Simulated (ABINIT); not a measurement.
# Quasiparticle gap of NaFeN (P6_3mc) in ABINIT, part 2 of 3

Aim: the G0W0 gap of NaFeN (P6_3mc) on PBE, step by step.

ABINIT 10.8.3; PBE and many-body steps on it, plane waves. Known limits of the many-body steps: not at the basis limit; mesh may overstate the screening; no spin polarisation; d states lean on the start; coarse k mesh.

So far. Step 2 (Ground state): The gap is indirect, with the least direct gap 0.34 eV higher.

## (3) Bands along the symmetry lines

Level of this step: DFT, PBE, plane waves, norm-conserving pseudopotentials (ABINIT).

Levels along a band path, at the cheap level, show where the edges lie and whether the meshes to come will hold them.

The input, run.abi:

```
acell 3*1.0 Angstrom
rprim 
  2.979198686698 0.000000000025 0.000000000000
  -1.489599343371 2.580061745589 0.000000000000
  0.000000000000 0.000000000000 9.677590760000
ntypat 3
znucl 11 26 7
natom 6
typat 1 1 2 2 3 3
xred 
  0.666666666667 0.333333333333 0.760690160000
  0.333333333333 0.666666666667 0.260690160000
  -0.000000000000 -0.000000000000 0.518166370000
  -0.000000000000 -0.000000000000 0.018166370000
  0.333333333333 0.666666666667 0.565783470000
  0.666666666667 0.333333333333 0.065783470000
pp_dirpath "pseudos"
pseudos "Na.upf, Fe.upf, N.upf"
ecut 41
iscf -2
irdden 1
kptopt 0
nkpt 75
kpt 
  0.00000000 0.00000000 0.00000000
  0.06250000 0.00000000 0.00000000
  0.12500000 0.00000000 0.00000000
  0.18750000 0.00000000 0.00000000
  0.25000000 0.00000000 0.00000000
  0.31250000 0.00000000 0.00000000
  0.37500000 0.00000000 0.00000000
  0.43750000 0.00000000 0.00000000
  0.50000000 0.00000000 0.00000000
  0.47916667 0.04166667 0.00000000
  0.45833333 0.08333333 0.00000000
  0.43750000 0.12500000 0.00000000
  0.41666666 0.16666666 0.00000000
  0.39583333 0.20833333 0.00000000
  0.37500000 0.25000000 0.00000000
  0.35416666 0.29166666 0.00000000
  0.33333333 0.33333333 0.00000000
  0.29166666 0.29166666 0.00000000
  0.25000000 0.25000000 0.00000000
  0.20833333 0.20833333 0.00000000
  0.16666666 0.16666666 0.00000000
  0.12500000 0.12500000 0.00000000
  0.08333333 0.08333333 0.00000000
  0.04166667 0.04166667 0.00000000
  0.00000000 0.00000000 0.00000000
  0.00000000 0.00000000 0.06250000
  0.00000000 0.00000000 0.12500000
  0.00000000 0.00000000 0.18750000
  0.00000000 0.00000000 0.25000000
  0.00000000 0.00000000 0.31250000
  0.00000000 0.00000000 0.37500000
  0.00000000 0.00000000 0.43750000
  0.00000000 0.00000000 0.50000000
  0.06250000 0.00000000 0.50000000
  0.12500000 0.00000000 0.50000000
  0.18750000 0.00000000 0.50000000
  0.25000000 0.00000000 0.50000000
  0.31250000 0.00000000 0.50000000
  0.37500000 0.00000000 0.50000000
  0.43750000 0.00000000 0.50000000
  0.50000000 0.00000000 0.50000000
  0.47916667 0.04166667 0.50000000
  0.45833333 0.08333333 0.50000000
  0.43750000 0.12500000 0.50000000
  0.41666666 0.16666666 0.50000000
  0.39583333 0.20833333 0.50000000
  0.37500000 0.25000000 0.50000000
  0.35416666 0.29166666 0.50000000
  0.33333333 0.33333333 0.50000000
  0.29166666 0.29166666 0.50000000
  0.25000000 0.25000000 0.50000000
  0.20833333 0.20833333 0.50000000
  0.16666666 0.16666666 0.50000000
  0.12500000 0.12500000 0.50000000
  0.08333333 0.08333333 0.50000000
  0.04166667 0.04166667 0.50000000
  0.00000000 0.00000000 0.50000000
  0.50000000 0.00000000 0.50000000
  0.50000000 0.00000000 0.43750000
  0.50000000 0.00000000 0.37500000
  0.50000000 0.00000000 0.31250000
  0.50000000 0.00000000 0.25000000
  0.50000000 0.00000000 0.18750000
  0.50000000 0.00000000 0.12500000
  0.50000000 0.00000000 0.06250000
  0.50000000 -0.00000000 0.00000000
  0.33333333 0.33333333 0.50000000
  0.33333333 0.33333333 0.43750000
  0.33333333 0.33333333 0.37500000
  0.33333333 0.33333333 0.31250000
  0.33333333 0.33333333 0.25000000
  0.33333333 0.33333333 0.18750000
  0.33333333 0.33333333 0.12500000
  0.33333333 0.33333333 0.06250000
  0.33333333 0.33333333 0.00000000
istwfk *1
nband 37
nbdbuf 2
tolwfr 1e-08
nstep 40
prtwf 0
prtvol 0
indata_prefix "in"
outdata_prefix "out"
tmpdata_prefix "tmp"
```

Launch:

```sh
$ OMP_NUM_THREADS=1 mpirun -n 4 abinit run.abi > log
```

Numbers of over 12 decimals in the logs are rounded to 6 here.

What it wrote:

```text
.Version 10.8.3 of ABINIT. v10.8.2 released Aug 2026.

 Symmetries : space group P6_3 m c (#186); Bravais hP (primitive hexag.)
[... echo of the input left out ...]
== DATASET  1 ==================================================================
-   mpi_nproc: 4, omp_nthreads: 1 (-1 if OMP is not activated)

--- !DatasetInfo
iteration_state: {dtset: 1, }
dimensions: {natom: 6, nkpt: 75, mband: 37, nsppol: 1, nspinor: 1, nspden: 1, mpw: 6328, }
cutoff_energies: {ecut:  41.0, pawecutdg:  -1.0, }
electrons: {nelect:   6.00000000E+01, charge:   0.00000000E+00, occopt:   1.00000000E+00, tsmear:   1.00000000E-02, }

 Real(R)+Recip(G) space primitive vectors, cartesian coordinates (Bohr,Bohr^-1):
 R(1)=  5.6298696  0.0000000  0.0000000  G(1)=  0.1776240  0.1025513  0.0000000
 R(2)= -2.8149348  4.8756101  0.0000000  G(2)=  0.0000000  0.2051025  0.0000000
 R(3)=  0.0000000  0.0000000 18.2879961  G(3)=  0.0000000  0.0000000  0.0546807
 Unit cell volume ucvol=  5.0198810E+02 bohr^3
 Angles (23,13,12)=  9.00000000E+01  9.00000000E+01  1.20000000E+02 degrees

 getcut: wavevector=  0.0000  0.0000  0.0000  ngfft=  36  36 108
         ecut(hartree)=     41.000   => boxcut(ratio)=   2.04880

--- Pseudopotential description ------------------------------------------------
- Na Generated using ONCVPSP code by D. R. Hamann
- 11.00000   9.00000  171031                  znucl, zion, pspdat
12 -101130 1 -1 1992                          pspcod,pspxc,lmax,lloc,mmax
     nproj     2     2     0
  pspatm : epsatm=    9.36084378
         --- l  ekb(1:nproj) -->
             0    2.667291   -0.676599
             1   -6.743718   -2.407365
 pspatm: atomic psp has been read  and splines computed

- Fe Generated using ONCVPSP code by D. R. Hamann
- 26.00000  16.00000  171031                  znucl, zion, pspdat
12 -101130 2 -1 1426                          pspcod,pspxc,lmax,lloc,mmax
     nproj     2     2     2
  pspatm : epsatm=   15.00261711
         --- l  ekb(1:nproj) -->
             0   10.165788    1.464615
[...]
pspatm: atomic psp has been read  and splines computed

- N Generated using ONCVPSP code by D. R. Hamann
-  7.00000   5.00000  171031                  znucl, zion, pspdat
12 -101130 1 -1 1058                          pspcod,pspxc,lmax,lloc,mmax
     nproj     2     2     0
  pspatm : epsatm=    5.20977870
         --- l  ekb(1:nproj) -->
[...]
pspatm: atomic psp has been read  and splines computed

--------------------------------------------------------------------------------

================================================================================
 prteigrs : about to open file out_EIG
 Non-SCF case, kpt    1 (  0.00000  0.00000  0.00000), residuals and eigenvalues=
  3.01E-09  2.57E-09  2.38E-09  5.98E-09  2.88E-09  4.68E-09  8.69E-09  5.02E-09
  2.75E-09  4.57E-09  3.39E-09  3.35E-09  2.27E-09  5.75E-09  3.65E-09  5.90E-09
[...]
1.7506E-01  1.7506E-01  2.1224E-01  2.2287E-01  2.3660E-01  2.3660E-01
  2.6045E-01  2.6045E-01  2.9818E-01  2.9818E-01  3.7259E-01  4.4152E-01
  4.6883E-01

--- !ResultsGS
iteration_state: {dtset: 1, }
comment   : Summary of ground state results
lattice_vectors:
- [  5.6298696,   0.0000000,   0.0000000, ]
- [ -2.8149348,   4.8756101,   0.0000000, ]
- [  0.0000000,   0.0000000,  18.2879961, ]
lattice_lengths: [   5.62987,    5.62987,   18.28800, ]
lattice_angles: [ 90.000,  90.000, 120.000, ] # degrees, (23, 13, 12)
lattice_volume:   5.0198810E+02
convergence: {deltae:  0.000E+00, res2:  0.000E+00, residm:  9.983E-09, diffor:  0.000E+00, }
etotal    :  -3.62864488E+02
entropy   :   0.00000000E+00
fermie    :   2.49022503E-01
cartesian_stress_tensor: null
pressure_GPa: null
xred      :
- [  6.6667E-01,   3.3333E-01,   7.6069E-01, Na]
- [  3.3333E-01,   6.6667E-01,   2.6069E-01, Na]
- [  1.8504E-17,   1.8504E-17,   5.1817E-01, Fe]
- [  1.8504E-17,   1.8504E-17,   1.8166E-02, Fe]
- [  3.3333E-01,   6.6667E-01,   5.6578E-01,  N]
- [  6.6667E-01,   3.3333E-01,   6.5783E-02,  N]
cartesian_forces: null
force_length_stats: {min: null, max: null, mean: null, }

 Integrated electronic density in atomic spheres:
 ------------------------------------------------
 Atom  Sphere_radius  Integrated_density
[...]
================================================================================

 ----iterations are completed or convergence reached----

 Mean square residual over all n,k,spin=   52.192E-10; max=  99.826E-10
 reduced coordinates (array xred) for    6 atoms
[...]
0.333333333333      0.666666666667      0.565783470000
       0.666666666667      0.333333333333      0.065783470000

 cartesian coordinates (angstrom) at end:
    1      1.489599     0.860021     7.361648
    2     -1.467e-11     1.720041     2.522853
    3      0.000000     0.000000     5.014602
    4      0.000000     0.000000     0.175807
    5     -1.467e-11     1.720041     5.475421
    6      1.489599     0.860021     0.636626
 length scales=  1.889726125908  1.889726125908  1.889726125908 bohr
              =  1.000000000000  1.000000000000  1.000000000000 angstroms
 prteigrs : about to open file out_EIG
 Eigenvalues (hartree) for nkpt=  75  k points:
 kpt#   1, nband= 37, wtk=  1.00000, kpt=  0.0000  0.0000  0.0000 (reduced coord)
[...]
kpt#   2, nband= 37, wtk=  1.00000, kpt=  0.0625  0.0000  0.0000 (reduced coord)
[...]
kpt#   3, nband= 37, wtk=  1.00000, kpt=  0.1250  0.0000  0.0000 (reduced coord)
[...]
kpt#  74, nband= 37, wtk=  1.00000, kpt=  0.3333  0.3333  0.0625 (reduced coord)
[...]
0.29818    0.29818    0.37306    0.44030    0.46877
 kpt#  75, nband= 37, wtk=  1.00000, kpt=  0.3333  0.3333  0.0000 (reduced coord)
[...]
-0.29290   -0.29290    0.04970    0.04970    0.07249    0.07316    0.08528    0.08528
   0.17506    0.17506    0.21224    0.22287    0.23660    0.23660    0.26045    0.26045
   0.29818    0.29818    0.37259    0.44152    0.46883

== END DATASET(S) ==============================================================
================================================================================

 -outvars: echo values of variables after computation  --------
            nband          37
             nkpt          75
          spgroup         186
 [... the other variables as echoed above ...]

 Calculation completed.
```

Elapsed: 98 s, on 4 MPI ranks of Arm Neoverse V2, shared host; peak memory 0.56 GiB; 6.5 min of CPU time.

This step gave:

| Property | Result |
| --- | --- |
| gap | 0.3105 eV |
| k of the valence top | 0.1667, 0.1667, 0 |
| k of the conduction bottom | 0.3333, 0.3333, 0.5 |
| least direct gap | 0.6490 eV |

The gap is 0.310 eV, as in the run before at this level.

The electronic bands at the labelled points (eV, zero at the top of the highest filled band):

```tsv
point	band 27	band 28	band 29	band 30	band 31	band 32	band 33	band 34
Γ	-0.62	-0.62	-0.62	-0.62	1.83	2.54	4.09	4.09
halfway	-0.72	-0.72	-0.59	-0.18	1.80	2.08	2.17	2.83
M	-0.91	-0.81	-0.58	-0.58	0.83	0.94	1.48	1.48
halfway	-1.10	-0.81	-0.60	-0.59	0.63	0.63	1.34	1.44
K	-1.00	-0.71	-0.34	-0.34	0.31	0.31	1.34	1.34
halfway	-0.83	-0.82	-0.41	0.00	1.44	1.51	2.29	2.29
Γ	-0.62	-0.62	-0.62	-0.62	1.83	2.54	4.09	4.09
halfway	-0.62	-0.62	-0.62	-0.62	1.89	2.37	4.10	4.10
A	-0.62	-0.62	-0.62	-0.62	2.09	2.09	4.10	4.10
halfway	-0.72	-0.72	-0.34	-0.34	1.89	1.89	2.54	2.54
L	-0.90	-0.90	-0.58	-0.58	0.88	0.88	1.48	1.48
halfway	-0.96	-0.96	-0.60	-0.60	0.63	0.63	1.39	1.39
H	-0.87	-0.87	-0.34	-0.34	0.31	0.31	1.34	1.34
halfway	-0.82	-0.82	-0.17	-0.17	1.48	1.48	2.32	2.32
A	-0.62	-0.62	-0.62	-0.62	2.09	2.09	4.10	4.10
jump to L	-0.90	-0.90	-0.58	-0.58	0.88	0.88	1.48	1.48
halfway	-0.91	-0.85	-0.58	-0.58	0.84	0.92	1.48	1.48
M	-0.91	-0.81	-0.58	-0.58	0.83	0.94	1.48	1.48
jump to H	-0.87	-0.87	-0.34	-0.34	0.31	0.31	1.34	1.34
halfway	-0.96	-0.76	-0.34	-0.34	0.31	0.31	1.34	1.34
K	-1.00	-0.71	-0.34	-0.34	0.31	0.31	1.34	1.34
```

## (4) Empty states on the mesh, 3×3×1 mesh, 132 bands

The sums over transitions need many empty states on a uniform mesh; this step solves for them.

The input, run.abi:

```
acell 3*1.0 Angstrom
rprim 
  2.979198686698 0.000000000025 0.000000000000
  -1.489599343371 2.580061745589 0.000000000000
  0.000000000000 0.000000000000 9.677590760000
ntypat 3
znucl 11 26 7
natom 6
typat 1 1 2 2 3 3
xred 
  0.666666666667 0.333333333333 0.760690160000
  0.333333333333 0.666666666667 0.260690160000
  -0.000000000000 -0.000000000000 0.518166370000
  -0.000000000000 -0.000000000000 0.018166370000
  0.333333333333 0.666666666667 0.565783470000
  0.666666666667 0.333333333333 0.065783470000
pp_dirpath "pseudos"
pseudos "Na.upf, Fe.upf, N.upf"
ecut 41
ngkpt 3 3 1
nshiftk 1
shiftk 0 0 0
kptopt 1
chksymbreak 0
iscf -2
irdden 1
istwfk *1
nband 132
nbdbuf 12
tolwfr 1e-09
nstep 60
prtvol 0
indata_prefix "in"
outdata_prefix "out"
tmpdata_prefix "tmp"
```

Launch:

```sh
$ OMP_NUM_THREADS=1 mpirun -n 3 abinit run.abi > log
```

What it wrote:

```text
.Version 10.8.3 of ABINIT. v10.8.2 released Aug 2026.

 Symmetries : space group P6_3 m c (#186); Bravais hP (primitive hexag.)
[... echo of the input left out ...]
== DATASET  1 ==================================================================
-   mpi_nproc: 3, omp_nthreads: 1 (-1 if OMP is not activated)

--- !DatasetInfo
iteration_state: {dtset: 1, }
dimensions: {natom: 6, nkpt: 3, mband: 132, nsppol: 1, nspinor: 1, nspden: 1, mpw: 6310, }
cutoff_energies: {ecut:  41.0, pawecutdg:  -1.0, }
electrons: {nelect:   6.00000000E+01, charge:   0.00000000E+00, occopt:   1.00000000E+00, tsmear:   1.00000000E-02, }

 Real(R)+Recip(G) space primitive vectors, cartesian coordinates (Bohr,Bohr^-1):
 R(1)=  5.6298696  0.0000000  0.0000000  G(1)=  0.1776240  0.1025513  0.0000000
 R(2)= -2.8149348  4.8756101  0.0000000  G(2)=  0.0000000  0.2051025  0.0000000
 R(3)=  0.0000000  0.0000000 18.2879961  G(3)=  0.0000000  0.0000000  0.0546807
 Unit cell volume ucvol=  5.0198810E+02 bohr^3
 Angles (23,13,12)=  9.00000000E+01  9.00000000E+01  1.20000000E+02 degrees

 getcut: wavevector=  0.0000  0.0000  0.0000  ngfft=  36  36 108
         ecut(hartree)=     41.000   => boxcut(ratio)=   2.04880

--- Pseudopotential description ------------------------------------------------
- Na Generated using ONCVPSP code by D. R. Hamann
- 11.00000   9.00000  171031                  znucl, zion, pspdat
12 -101130 1 -1 1992                          pspcod,pspxc,lmax,lloc,mmax
     nproj     2     2     0
  pspatm : epsatm=    9.36084378
         --- l  ekb(1:nproj) -->
             0    2.667291   -0.676599
             1   -6.743718   -2.407365
 pspatm: atomic psp has been read  and splines computed

- Fe Generated using ONCVPSP code by D. R. Hamann
- 26.00000  16.00000  171031                  znucl, zion, pspdat
12 -101130 2 -1 1426                          pspcod,pspxc,lmax,lloc,mmax
     nproj     2     2     2
  pspatm : epsatm=   15.00261711
         --- l  ekb(1:nproj) -->
             0   10.165788    1.464615
[...]
pspatm: atomic psp has been read  and splines computed

- N Generated using ONCVPSP code by D. R. Hamann
-  7.00000   5.00000  171031                  znucl, zion, pspdat
12 -101130 1 -1 1058                          pspcod,pspxc,lmax,lloc,mmax
     nproj     2     2     0
  pspatm : epsatm=    5.20977870
         --- l  ekb(1:nproj) -->
[...]
pspatm: atomic psp has been read  and splines computed

--------------------------------------------------------------------------------

================================================================================
 prteigrs : about to open file out_EIG
 Non-SCF case, kpt    1 (  0.00000  0.00000  0.00000), residuals and eigenvalues=
  5.69E-10  3.57E-10  3.53E-10  5.10E-10  2.59E-10  4.81E-10  2.83E-10  2.38E-10
  2.72E-10  2.89E-10  1.68E-10  1.66E-10  2.35E-10  2.24E-10  3.16E-10  1.46E-10
  3.89E-11  7.91E-11  8.31E-11  2.05E-10  2.89E-10  1.57E-10  2.89E-10  1.26E-10
[...]
6.78E-06  3.09E-05  3.29E-04  1.88E-05
 -2.9470E+00 -2.9470E+00 -1.7075E+00 -1.7075E+00 -1.7075E+00 -1.7075E+00
 -1.6865E+00 -1.6864E+00 -1.6726E+00 -1.6725E+00 -6.4077E-01 -6.4040E-01
 -6.3894E-01 -6.3894E-01 -6.3894E-01 -6.3894E-01 -3.4203E-01 -3.3971E-01
[...]
2.4579E+00  2.4930E+00  2.5184E+00  2.5184E+00  2.5198E+00  2.5382E+00
  2.5443E+00  2.5443E+00  2.5626E+00  2.5904E+00  2.5931E+00  2.6006E+00
 prteigrs : prtvol=0 or 1, do not print more k-points.

--- !ResultsGS
iteration_state: {dtset: 1, }
comment   : Summary of ground state results
lattice_vectors:
- [  5.6298696,   0.0000000,   0.0000000, ]
- [ -2.8149348,   4.8756101,   0.0000000, ]
- [  0.0000000,   0.0000000,  18.2879961, ]
lattice_lengths: [   5.62987,    5.62987,   18.28800, ]
lattice_angles: [ 90.000,  90.000, 120.000, ] # degrees, (23, 13, 12)
lattice_volume:   5.0198810E+02
convergence: {deltae:  0.000E+00, res2:  0.000E+00, residm:  9.993E-10, diffor:  0.000E+00, }
etotal    :  -3.62864488E+02
entropy   :   0.00000000E+00
fermie    :   2.49022503E-01
cartesian_stress_tensor: null
pressure_GPa: null
xred      :
- [  6.6667E-01,   3.3333E-01,   7.6069E-01, Na]
- [  3.3333E-01,   6.6667E-01,   2.6069E-01, Na]
- [  1.8504E-17,   1.8504E-17,   5.1817E-01, Fe]
- [  1.8504E-17,   1.8504E-17,   1.8166E-02, Fe]
- [  3.3333E-01,   6.6667E-01,   5.6578E-01,  N]
- [  6.6667E-01,   3.3333E-01,   6.5783E-02,  N]
cartesian_forces: null
force_length_stats: {min: null, max: null, mean: null, }

 Integrated electronic density in atomic spheres:
 ------------------------------------------------
 Atom  Sphere_radius  Integrated_density
[...]
================================================================================

 ----iterations are completed or convergence reached----

 Mean square residual over all n,k,spin=   36.316E-11; max=  99.928E-11
 reduced coordinates (array xred) for    6 atoms
[...]
0.333333333333      0.666666666667      0.565783470000
       0.666666666667      0.333333333333      0.065783470000

 cartesian coordinates (angstrom) at end:
    1      1.489599     0.860021     7.361648
    2     -1.467e-11     1.720041     2.522853
[...]
6      1.489599     0.860021     0.636626
 length scales=  1.889726125908  1.889726125908  1.889726125908 bohr
              =  1.000000000000  1.000000000000  1.000000000000 angstroms
 prteigrs : about to open file out_EIG
 Eigenvalues (hartree) for nkpt=   3  k points:
 kpt#   1, nband=132, wtk=  0.11111, kpt=  0.0000  0.0000  0.0000 (reduced coord)
[...]
2.29775    2.29775    2.35950    2.38327    2.38327    2.40125    2.43764    2.45793
   2.45793    2.49301    2.51845    2.51845    2.51978    2.53821    2.54430    2.54431
   2.56261    2.59041    2.59306    2.60063
 prteigrs : prtvol=0 or 1, do not print more k-points.

== END DATASET(S) ==============================================================
================================================================================

 -outvars: echo values of variables after computation  --------
            nband         132
             nkpt           3
          spgroup         186
 [... the other variables as echoed above ...]

 Calculation completed.
```

The job ended after 22 s (3 MPI ranks; peak memory 0.29 GiB; 67 s of CPU time).

This step gave:

| Property | Result |
| --- | --- |
| gap | 0.5861 eV |
| k of the valence top | 0.3333, 0, 0 |
| k of the conduction bottom | 0.3333, 0.3333, 0 |
| least direct gap | 0.6490 eV |
| k points computed | 3 |
| lowest point of the top converged band, above the valence top | 54.9273 eV |

On this mesh the gap is 0.586 eV. The earlier step found 0.310 eV, so this mesh misses an edge.

[end of part 2 of 3]

[Paths, hosts, dates, memory and timing lines, banners, echoed tables and standing remarks are left out of the program output.]

[Logs are printed without paths, hosts, clocks, repeated set-up lines and the standing remarks that a program may print on its own settings, such as how far it seeks lower states.]

[Runs of the session that timed out or met a known fault of the program may be left out.]

[Hosts, paths, dates, database ids (printed as entryN), source tags and the programs' standing remarks are cut or masked in the printed files.]

[G0W0 gaps are taken among the corrected bands and points alone; a level outside them can change the order at an edge.]

[Where the unnamed code stands beside ABINIT at settings called matched, ABINIT's density can come from a denser mesh and the files from another edition; pairs whose starting gaps differed by over 0.03 eV were left out, so agreement reads better than it is.]
